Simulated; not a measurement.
# Heat carried by phonons in CaF2 (Fluorite, Fm-3m), part 3 of 3

Wanted: κ(T), lifetimes and mean free paths for CaF2 (Fluorite).

Measurements to reproduce:
- thermal conductivity 9.76 W/m/K near room temperature (given in “Predicting the lattice thermal conductivity of solids by solving the Boltzmann transport equation: AFLOW - AAPL an automated, accurate and efficient framework”, 2017, arXiv:1611.05481)

DFT LDA, scalar-relativistic, plane waves, PAW; PAW set soft_1.

So far. Step 2 (Probe on a coarse mesh): The start is under -6.5 GPa at this level and looks like an insulator or semiconductor on this mesh. Step 4 (Tight relaxation): The residual pressure is -0.0088 GPa, small enough for phonons. The relaxed cell has a = 5.326 Å (conventional setting).

## 6. Anharmonic force constants and conductivity (continued)

300 K; a sample spread over frequency. Mode lifetimes, by row, the first 40 of 90 rows:

```
    q1      q2       q3  branch  frequency (THz)  rms speed (km/s)  three-phonon rate (1/ps)  isotope rate (1/ps)  lifetime (ps)  mean free path (nm)
     0  0.0476   0.0476       1            0.601              3.36                    0.0279              3.90e-7           35.8                  120
0.0476  0.0952   0.1905       1            1.833              3.55                     0.206              6.10e-5           4.86                 17.3
     0  0.1429   0.2381       1            2.597              3.33                     0.327              2.64e-4           3.06                 10.2
     0  0.1429   0.2857       1            3.048              3.19                      0.39              5.56e-4           2.56                 8.16
     0  0.2381   0.2857       2            3.379              3.47                     0.641              8.38e-4           1.56                  5.4
0.0476  0.1429  -0.2381       1            3.671              3.18                     0.546              0.00137           1.83                  5.8
     0  0.0476  -0.3333       2            3.925              2.12                     0.199              0.00252           4.95                 10.5
     0  0.1905  -0.2381       2            4.145              2.51                     0.205              0.00376           4.78                   12
0.0476  0.0952   0.4286       2            4.321              2.69                     0.296              0.00481           3.33                 8.94
     0  0.2381    0.381       2            4.434              3.85                     0.725              0.00489           1.37                 5.28
0.0476  0.2381   0.4762       1            4.555              2.52                     0.559              0.00622           1.77                 4.46
     0   0.381    0.381       1            4.718              3.03                     0.888              0.00533           1.12                 3.39
     0  0.0952   0.2381       3            4.828              5.88                     0.514              0.00615           1.92                 11.3
0.0476  0.2381  -0.4286       1             4.95              1.71                     0.452              0.00883           2.17                 3.71
0.0476  0.4286  -0.4762       1            5.041              2.37                      2.39              2.00e-5          0.418                0.991
     0  0.1429  -0.4286       2            5.138              2.85                      0.43              0.00796           2.28                 6.51
0.0476   0.381   0.4762       2             5.23              3.21                     0.844              0.00717           1.17                 3.77
     0  0.2857   -0.381       2            5.315              1.82                      1.29              8.21e-4          0.777                 1.42
     0  0.1905   0.4762       2            5.404              3.27                     0.432              0.00667           2.28                 7.46
     0   0.381  -0.4762       2            5.535              2.32                     0.538              0.00837           1.83                 4.25
0.1905   0.381   -0.381       2            5.671              2.06                     0.445               0.0108           2.19                 4.52
     0  0.1429   0.2857       3            5.777              5.33                       0.4              0.00784           2.45                 13.1
0.1905  0.4286  -0.2381       3            5.874              1.95                     0.373              0.00716           2.63                 5.14
0.0476  0.3333   0.4762       3            6.038              4.28                      1.38              2.67e-5          0.727                 3.11
0.0476  0.4762  -0.4762       4            6.235              2.43                     0.395              0.00189           2.52                 6.12
     0   0.381  -0.4286       3             6.41              2.57                     0.513              7.55e-4           1.95                    5
0.1429  0.2857  -0.4286       3            6.622              3.73                      1.54              6.08e-4          0.649                 2.42
0.0476  0.3333    0.381       3            6.781              4.68                      1.63              1.48e-6          0.612                 2.87
0.1429  0.3333   0.4762       3            6.903              4.47                      1.59              3.59e-5           0.63                 2.82
     0  0.3333   0.4286       4            7.028              1.95                     0.704              0.00741           1.41                 2.74
     0  0.1429  -0.3333       3            7.123              0.98                     0.599               0.0136           1.63                  1.6
0.0952  0.3333  -0.4762       4            7.231              1.55                     0.672               0.0112           1.46                 2.26
0.0476  0.3333   0.4286       5            7.334              1.92                     0.686              0.00965           1.44                 2.76
0.1429  0.3333  -0.4286       4            7.416              1.25                     0.635               0.0243           1.52                 1.89
     0  0.2857   0.4762       5            7.482              1.58                     0.668               0.0188           1.46                  2.3
     0  0.2857   0.2857       5            7.588              1.42                     0.624               0.0148           1.56                 2.23
     0  0.2857  -0.3333       4            7.665              2.44                     0.868              1.44e-4           1.15                 2.82
     0  0.1905    0.381       5            7.752              3.88                     0.571               0.0017           1.75                 6.77
0.0952  0.3333  -0.2381       4            7.813              1.19                      0.66               0.0267           1.46                 1.73
0.0952  0.1905   0.3333       4            7.908              0.94                     0.436               0.0148           2.22                 2.09
```

Without the LO-TO term. Gamma linewidths, by row:

```
branch  frequency (cm⁻¹)  three-phonon rate (1/ps)  isotope rate (1/ps)  FWHM (cm⁻¹)
     4             277.9                     0.348               0.0189         1.95
     5             277.9                     0.348               0.0189         1.95
     6             277.9                     0.348               0.0189         1.95
     7             338.8                     0.802             1.98e-33         4.26
     8             338.8                     0.802             1.98e-33         4.26
     9             338.8                     0.802             1.98e-33         4.26
```

W/m/K, third of the trace; RTA populations with a boundary rate v/L added to each mode (Matthiessen's rule). Kappa by grain size, by row:

```
T (K)   bulk  10 nm  30 nm  100 nm  300 nm  1000 nm  10000 nm  100000 nm
  100  50.89  6.379  12.78   21.91   30.38    38.43     48.05      50.55
  300  12.86  6.055  8.437   10.39   11.55    12.31     12.79      12.85
  600  6.376  3.948   4.93   5.641    6.03    6.248     6.362      6.375
```

W/m/K, third of the trace; RTA populations with the isotope rates scaled. Kappa by mass disorder, by row:

```
T (K)  no isotopes  as typed  variance x 3  variance x 10  variance x 30
  100        52.45     50.89         48.34          42.44          34.16
  300        12.98     12.86         12.64          11.99          10.74
  600        6.406     6.376         6.319           6.14          5.741
```

At 300 K the relaxation-time value is 13.3 W/(m K).

## 7. Results

- highest frequency: 486.8 cm⁻¹
- Debye temperature from the second moment: 524 K
- κ at 300 K (relaxation time): 13.32 W/m/K
- mean free path at half of κ: 9.04 nm
- share of κ above the three lowest branches: 0.271

What this shows: The lattice of CaF2 (Fluorite) conducts 13.3 W/(m K) at 300 K by LDA (mean over directions, relaxation-time solution). Above 300 K the relaxation-time κ falls as T^-0.93, near the 1/T law of three-phonon scattering. Grains of 100 nm would keep 81 % of the bulk value at 300 K, and grains of 1 µm 96 %. Removing the natural isotope disorder raises κ at 300 K by 1 %. A measured thermal conductivity near room temperature is 9.76 W/m/K (arXiv:1611.05481); the calculated 13.3 W/m/K differs by +36 %. The relaxed cell is 7 % smaller in volume than the database cell, which stiffens most phonons and usually raises κ; no run here tested that. Four-phonon, defect and boundary scattering, which are left out, would lower the calculated value; thermal expansion is left out too. The last run computed the relaxation-time solution alone; it counts normal processes as resistive, so the full solution usually lies higher, most of all in good conductors. The sum rules changed one orbit of cubic constants by up to 22 %; by the manual a large change points to a short cutoff or, on a small and distant orbit, to noisy forces. The conductivities include the coherence part between close branches; the shares for grains, isotopes, branches and paths are of the relaxation-time populations alone. Cubic couplings among atoms farther apart than the pair cutoff are dropped, and neither the cutoff nor the q-mesh was shown to be converged here. The interpolation has no quadrupole term, so branches near the zone centre are less sure, since this crystal has sites that are not centres of inversion. The PAW files were made for PBE and are used here under another functional, for which the program regenerates the frozen cores. The cell of these runs is 7 % smaller in volume than the database cell; frequencies and all that rests on them shift with it.

Wall times in the study that this comes from, which may hold more runs than are used here (LDA, CaF2), on shared hosts:

| run | atoms | k-mesh | cutoff | q-mesh | third-order supercell | dense mesh | hardware | runs | wall time |
| --- | --- | --- | --- | --- | --- | --- | --- | --- | --- |
| SCF | 3 | 6×6×6 | 420 eV | – | – | – | 1 × NVIDIA GB200 (shared by up to 2 runs) with 18 threads of Arm Neoverse V2 | 1 | 1.1 s |
| cell relaxation | 3 | 8×8×8 | 420 eV | – | – | – | 1 × NVIDIA GB200 (shared by up to 2 runs) with 18 threads of Arm Neoverse V2 | 2 | 1.9 to 5.1 s each |
| phonons and thermal conductivity (ended with an error) | 3 | 8×8×8 | – | – | – | – | 18 threads of Arm Neoverse V2 | 1 | 0.03 s |
| finite-displacement phonons and thermal conductivity | 3 in the unit cell | 8×8×8 | 420 eV | 8×8×8 | 4×4×4 | 21×21×21 | 1 × NVIDIA GB200 (shared by up to 2 runs) with 18 threads of Arm Neoverse V2 | 1 | 12 min |

[Logs are printed without paths, hosts, clocks, repeated set-up lines and the standing remarks that a program may print on its own settings, such as how far it seeks lower states.]

[Hosts, paths, dates, database ids (printed as entryN), source tags and the programs' standing remarks are cut or masked in the printed files.]

[A step with changed settings may run another functional than the one named; its input shows which.]
